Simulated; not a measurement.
# BP (F-43m): Ca_B, q = +1, part 2 of 2

One charge state (+1) of a substitutional impurity in BP (F-43m), run in a cell of 54 host atoms with 1 B taken out and 1 Ca put in.

Plane-wave PAW DFT, r2SCAN; relaxation and single points of a defect supercell at fixed charge in a uniform background.

So far. Step 2 (Relaxation, r2SCAN): Among the atoms that came to bonding distance: P22–P20 2.26 Å (from 3.21).

**3. Single point**

Level of this step: plane-wave PAW DFT, r2SCAN; single point of a charged defect supercell on the structure relaxed with r2SCAN; PAW set soft_1.

This run also reports how far each state near the gap is spread.

Input file qp1.point/input.yaml:

```yaml
crystal:
  checkpoint: "../qp1.relax.run"
  host: checkpoint
total_charge: 1
basis:
  ecutwfc: 500
  xc_grid: 2
hamiltonian:
  xc: r2scan
  pseudopotentials: { kind: paw, paw: { folder: soft_1 } }
kpoints:
  mp_grid: { grid: [2, 2, 2], shift: [0.5, 0.5, 0.5] }
scf:
  occupations: { method: fixed }
  max_iter: 100
output:
  forces: true
  eigenvalues: true
  charged_corrections:
    epsilon: 9.31
    static_epsilon: 9.42
    defect_position: [0.666667, 0.333333, 0.666667]
  eigenstates: { localisation: true }
  populations: true
  band_densities: [{ bands: [v1, v1] }, { bands: [c1, c1] }]
  write_density: true
  write_potential: true
  volumetric_format: npy
  elf: true
checkpoint:
  read: "../qp1.relax.run"
  write: "../qp1.point.run"
  compress: false
  write_wavefunctions: false
  write_every: 100000
```

On the command line:

```sh
dft run input.yaml --threads 4 --pin off --max-ram 7536MiB --backend cpu --events-out ev --progress --plain --runs-dir out
```

Numbers of over 12 decimals in the logs are rounded to 6 here.

What it wrote:

```text
[...]
crystal.checkpoint: the structure is that of <dir>, a `relax` run, at its step 20: its result, under r2scan at a charge of 1 e; 54 atoms read, 0 with a starting moment; crystal.structure_sha256 for this input is
[...]
Crystal: 54 atoms, lattice volume = 630.129 Å³
Basis set: ecut = 500 eV, 16049 PW (Γ), exchange–correlation on 144×144×144 points (8 copies of the dense FFT grid, shifted against one another)
Bands: 165, of which v1, the nominal top of the filled ones, is band 111 counted from 1 (110 counted from 0)
Symmetry: 1 space group operations
[...]
k-points: 4 of 8 (time reversal used)
[...]
SCF iter   1: F=—  HF=-26419.486782 eV  |F-HF|=—  |Δ(HF+E_count)|=         —  Δρ=1.25e-6  dr2=8.33e-9  dr2_τ=3.51e-10  ethr=1.19e-11  ⟨swp⟩=3.0  Hψ=1541  notcnv=0
[...]
SCF iter   2: F=-26419.486782 eV  HF=-26419.486782 eV  |F-HF|=1.94e-9  |Δ(HF+E_count)|=   3.22e-9  Δρ=7.91e-7  dr2=3.26e-9  dr2_τ=1.15e-10  ethr=3.75e-12  ⟨swp⟩=8.0  Hψ=3019  notcnv=0
SCF 1 converged in 2 iterations: F = -26419.486782 eV  dr2 = 3.26e-9
[...]
SCF converged after 2 iterations
Free energy (F): -26419.486782 eV
[...]
Internal energy: -26419.486782 eV  (E = F + TS)
E sigma→0 (E₀):  -26419.486782 eV
Fermi energy:    9.940911 eV
[...]
--- Forces (eV/Å), atoms counted from 1 ---
  atom   1  B      0.00339760    -0.00227115     0.00176703
  atom   2  P      0.00699099     0.00114993    -0.00234913
  [... 6 atoms left out ...]
  atom   9  B      0.00031148     0.00756036     0.00595631
  [... 1 atom left out ...]
  atom  11  B      0.01040380    -0.00548537    -0.00765401
  [... 10 atoms left out ...]
  atom  22  P     -0.01252956    -0.01106163     0.00031328
  [... 1 atom left out ...]
  atom  24  P     -0.00284710    -0.00508174    -0.00392080
  [... 3 atoms left out ...]
  atom  28  P      0.00015655    -0.00102764    -0.00076128
  [... 6 atoms left out ...]
  atom  35  B      0.00053830    -0.00456858     0.00235178
  [... 4 atoms left out ...]
  atom  40  P     -0.00330051    -0.00140056    -0.00079213
  [... 6 atoms left out ...]
  atom  47  Ca    -0.00340579    -0.00161676     0.00557110
  [... 3 atoms left out ...]
  atom  51  B      0.00727962     0.00039678     0.00467491
  [... 1 atom left out ...]
  atom  53  B     -0.00367848     0.00793786    -0.00911694
  [... 1 atom left out ...]
  max |Σ_I F_I| component: 2.09e-3 eV/Å
--- Charged-cell corrections in eV (Makov–Payne, q = +1.000 e, ε = 9.310 of the electrons, 9.420 with the ions) ---
[...]
E_corr1          = +0.260537  (monopole, q²α_M/2εL)
  F Makov-Payne    = n/a  (the rows are of the electrons' constant alone; dft place-levels tells what screens the charge)
[...]
--- Band table (eV) ---
[...]
[... further k-points left out ...]
--- Löwdin populations: 54 sites ---
  site symbol       q [e]
     0      B      3.6279
     1      P      4.2399
  [... 6 atoms left out ...]
     8      B      3.6296
  [... 1 atom left out ...]
    10      B      3.6366
  [... 10 atoms left out ...]
    21      P      4.5730
  [... 1 atom left out ...]
    23      P      4.5689
  [... 3 atoms left out ...]
    27      P      4.8155
  [... 6 atoms left out ...]
    34      B      3.6468
  [... 4 atoms left out ...]
    39      P      4.8156
  [... 6 atoms left out ...]
    46     Ca      8.2497
  [... 3 atoms left out ...]
    50      B      3.6298
  [... 1 atom left out ...]
    52      B      3.6368
  [... 1 atom left out ...]
  spilling = 0.009795 (of n_electrons = 222.000000)
--- Band densities, each state counted as filled ---
  window                                       electrons  max residual (eV)  cut levels
  bands: [v1, v1]                               2.000000             2.7e-9           0
  bands: [c1, c1]                               2.000000             3.5e-5           0
```

It took 30 s on 4 threads of Arm Neoverse V1, shared host; peak memory 2.6 GiB.

From eigenstates.tsv, first k-point; energies on the run's zero. The participation number counts the atoms that a state is spread over, of 54; bands count from 0.

```csv
spin,band,energy (eV),occupation,participation,largest share on,share
both,105,8.131,2.00,43.2,P22,0.05
both,106,8.345,2.00,48.0,P46,0.03
both,107,8.749,2.00,43.5,P40,0.04
both,108,8.792,2.00,36.2,P24,0.10
both,109,9.262,2.00,34.0,P22,0.08
both,110,9.941,2.00,10.9,P28,0.18
both,111,10.314,0.00,15.9,B43,0.17
both,112,11.233,0.00,42.4,Ca47,0.05
both,113,11.344,0.00,44.1,P22,0.05
both,114,11.355,0.00,44.7,Ca47,0.05
both,115,11.629,0.00,42.3,P6,0.04
```

Under r2SCAN at the first k-point of a 2×2×2 shifted mesh, the highest filled state is spread over 11 of 54 atoms, and the lowest empty one, 0.37 eV above it, is spread over 16 of 54 atoms.

Löwdin populations of the atoms near the centre, and their excess over far atoms of the same element, which can also hold differences between inequivalent host sites (the log counts sites from 0):

```csv
atom,distance from the centre (Å),electrons,excess
Ca47,0.79,8.250,-
P40,2.03,4.816,0.550
P28,2.04,4.816,0.550
P24,2.68,4.569,0.304
P22,2.81,4.573,0.308
B11,3.19,3.637,0.009
B53,3.19,3.637,0.009
B9,3.21,3.630,0.002
```

Smooth density of the highest filled band in the ab plane at fractional z = 0.667, through the centre, with atoms of B and Ca within 0.45 Å of it.

Ten steps, logarithmic in the rise over the least value, from '_' (0.00 Å⁻³) to '@' (0.12 Å⁻³), each cell a mean:
```
++####**++==..____..::::::::--==++++==--::::::::::--::
==**####**++::..____....::::::--==++==--::::::::::::..
::==++****++==--::..____..::--::::::--::......::::....
__::--====++****==::____..::==++++==::..______........
____..::--++**##**==..____..==******==..________......
________::==**##**==::::::....==****++--..______......
________..--++####++--======::::==**++--..________..::
..________..--++++++******++==--::--==::..__________..
..::..........::--++####**++==------====--::::..______
__..........::::--==****==--------::======----..______
______......::::::--------++##%%##++::::::::::......__
__________..::::::......--**%%@@@@%%++::______..::::..
____________..::::..__..--**%%@@@@%%**==______..----::
__________..::::::::..__..==**%%@@%%**--______..--==--
..----::__..::----::....__..==##%%##++::::--::..--====
--++++==--..--====--::....::--==**++--==******==::====
--******++::--++++==::::::::==++++==++##%%%%%%##==::--
::--++****==::==++==--::::::--==++++**##%%@@@@@@**::--
--::--++++==..--==--::......::::==++==++##%%@@@@**::--
++--..::----::::--::..______..::----::::++######++--++
**==::__..::::::::....________..::::::..::==++==--==**
**==--..____..::::..__________..::::....__....::--**##
**==::....____..::..______....::--::::....____::==**##
++======--::____....__....::--======----::....::--++**
```
Columns run along a (9.6 Å), rows up along b (9.6 Å). Atoms in or near the plane, at fractional coordinates: B at (0.00, 0.00), B at (0.00, 0.34), B at (0.00, 0.67), B at (0.33, 0.00), B at (0.33, 0.34), B at (0.34, 0.67), B at (0.67, 0.00), Ca at (0.61, 0.28), B at (0.67, 0.66).

Smooth density of the lowest empty band in the ab plane at fractional z = 0.667, through the centre, with atoms of B and Ca within 0.45 Å of it.

Ten steps, logarithmic in the rise over the least value, from '0' (0.00 × 1e-2 Å⁻³) to '9' (3.02 × 1e-2 Å⁻³), each cell a mean:
```
221110012345433344553332212
211111011235555443344444321
111112110123455444212344421
000112210000123333201233320
100011111000001233210012221
211001111211112344310001112
321101112222223455531000112
332100122222223456542100012
222111122111113456542210011
111122221000123444443322111
001134432001245554322233210
000124442100245665322223320
000013443100134665432122321
210002343222123455443212232
331100244454322355544322343
553222245577653676554443355
654333434688876799655554446
554323444578888789745666445
443223543246789876534566534
332014553013578986412345422
221003554112357887631123311
221002455312235788752111111
221000345431112578753100001
222100123453201356642110001
```
Columns run along a (9.6 Å), rows up along b (9.6 Å). Atoms in or near the plane, at fractional coordinates: B at (0.00, 0.00), B at (0.00, 0.34), B at (0.00, 0.67), B at (0.33, 0.00), B at (0.33, 0.34), B at (0.34, 0.67), B at (0.67, 0.00), Ca at (0.61, 0.28), B at (0.67, 0.66).

Valence density in the ab plane at fractional z = 0.667, through the centre, with atoms of B and Ca within 0.45 Å of it. It is the smooth field of the valence electrons, not physical close to the nuclei.

Values in e/Å³, 13 rows by 16 columns, each cell a mean:
```
0.6 0.7 0.6 0.6 0.7 0.6 0.7 0.6 0.5 0.7 0.7 0.6 0.6 0.5 0.6 0.7
0.3 0.3 0.5 0.6 0.6 0.4 0.3 0.4 0.6 0.6 0.5 0.3 0.3 0.5 0.6 0.5
0.3 0.1 0.1 0.4 0.7 0.4 0.1 0.1 0.3 0.7 0.6 0.2 0.1 0.2 0.5 0.6
0.5 0.2 0.1 0.3 0.6 0.6 0.3 0.2 0.2 0.5 0.7 0.4 0.2 0.2 0.4 0.7
0.6 0.6 0.5 0.5 0.7 0.6 0.7 0.5 0.5 0.6 0.6 0.6 0.6 0.5 0.5 0.7
0.4 0.4 0.5 0.6 0.6 0.5 0.4 0.5 0.6 0.6 0.6 0.4 0.5 0.6 0.6 0.6
0.2 0.1 0.2 0.5 0.6 0.3 0.1 0.2 0.4 0.6 0.4 0.2 0.1 0.3 0.6 0.6
0.4 0.2 0.1 0.3 0.6 0.5 0.2 0.1 0.2 0.5 0.3 0.1 0.1 0.1 0.4 0.7
0.6 0.6 0.4 0.4 0.7 0.6 0.5 0.2 0.6 2.5 2.0 0.4 0.2 0.3 0.5 0.7
0.6 0.7 0.7 0.6 0.7 0.6 0.5 0.4 0.3 1.7 3.2 1.1 0.4 0.6 0.6 0.7
0.3 0.2 0.4 0.6 0.6 0.3 0.2 0.3 0.3 0.3 0.5 0.4 0.2 0.4 0.6 0.5
0.4 0.1 0.1 0.4 0.7 0.4 0.1 0.1 0.3 0.4 0.4 0.2 0.1 0.2 0.4 0.7
0.6 0.4 0.2 0.3 0.6 0.6 0.4 0.2 0.2 0.5 0.6 0.5 0.3 0.2 0.4 0.6
```
Columns run along a (9.6 Å), rows up along b (9.6 Å). Atoms in or near the plane, at fractional coordinates: B at (0.00, 0.00), B at (0.00, 0.34), B at (0.00, 0.67), B at (0.33, 0.00), B at (0.33, 0.34), B at (0.34, 0.67), B at (0.67, 0.00), Ca at (0.61, 0.28), B at (0.67, 0.66).

From the caveats of place-levels on the r2SCAN run of this state at a 2×2×2 shifted mesh, each cut to its opening words:

- charge +1: it parts from the run at its places by a charge that spreads by about 2.1 Å along one vector (1.4 Å or more is wide), by its potential at epsilon 9.31, taken [...]
- charge +1: its alignment with the host at atomic sites is doubtful: the mean over the far sites moves by -0.0551 eV from their farther parts to their nearer, more than [...]
- charge +1: the far atoms show a dipole or second moment of the defect's charge, for which the correction takes or leaves out 0.946 eV: further moments aren't read, and [...]

**4. Summary of results**

```yaml
charge: +1
total_moment: none, the run has no spin polarisation
energy_gained_in_the_first_finished_relaxation_of_this_state_as_set_up: 13.28 eV, from the randomly displaced start
largest_displacement_from_the_ideal_sites: 0.87 Å
neighbours_of_ca47: P 2.43, P 2.44, P 2.58, P 2.58, B 2.74, B 2.74, B 2.79, B 2.79 Å
move_of_ca47_off_its_site: 0.79 Å
highest_filled_state_at_the_first_k_point: spread over 11 of 54 atoms
lowest_empty_state_at_the_first_k_point: 0.37 eV above it, spread over 16 of 54 atoms
```

In words: At charge +1 the cell relaxes by 13.28 eV from its start (a figure that depends in part on that start) in its first finished relaxation; after the last one (r2SCAN) atoms stand up to 0.87 Å from the ideal sites; at the first k-point the highest filled state is spread over 11 of 54 atoms and the lowest empty one lies 0.37 eV above it. place-levels (r2SCAN) holds charge +1 at 0 μB (lowest) and 2 μB (0.21 eV over the lowest), and puts (+1/0) at 0.40 eV above the valence top, with a gap of 1.41 eV. The energy fell by 13.281 eV from the randomly displaced start; against the sites as typed, P22 ends farthest off, by 0.87 Å, once the mean shift is taken out. Ca47 ends 0.79 Å from where it was put, so the defect's name tells the start alone. Against a neutral run at the same places, place-levels reads the difference in charge as wide (2.10 Å where it is widest against the cell, wide from 1.36 Å); the carrier so read can be that of either run. Keep in mind: r2SCAN makes the gap too small and tends to spread out bound carriers.

[Logs are printed without paths, hosts, clocks, repeated set-up lines and the standing remarks that a program may print on its own settings, such as how far it seeks lower states.]

[Hosts, paths, dates, database ids (printed as entryN), source tags and the programs' standing remarks are cut or masked in the printed files.]

[A defect's name tells the site on which it was built; relaxed atoms can leave that site.]

[For some hosts the program warned that the k-mesh of the response run may be too coarse for force constants and the static dielectric constant; such warnings are not shown here.]
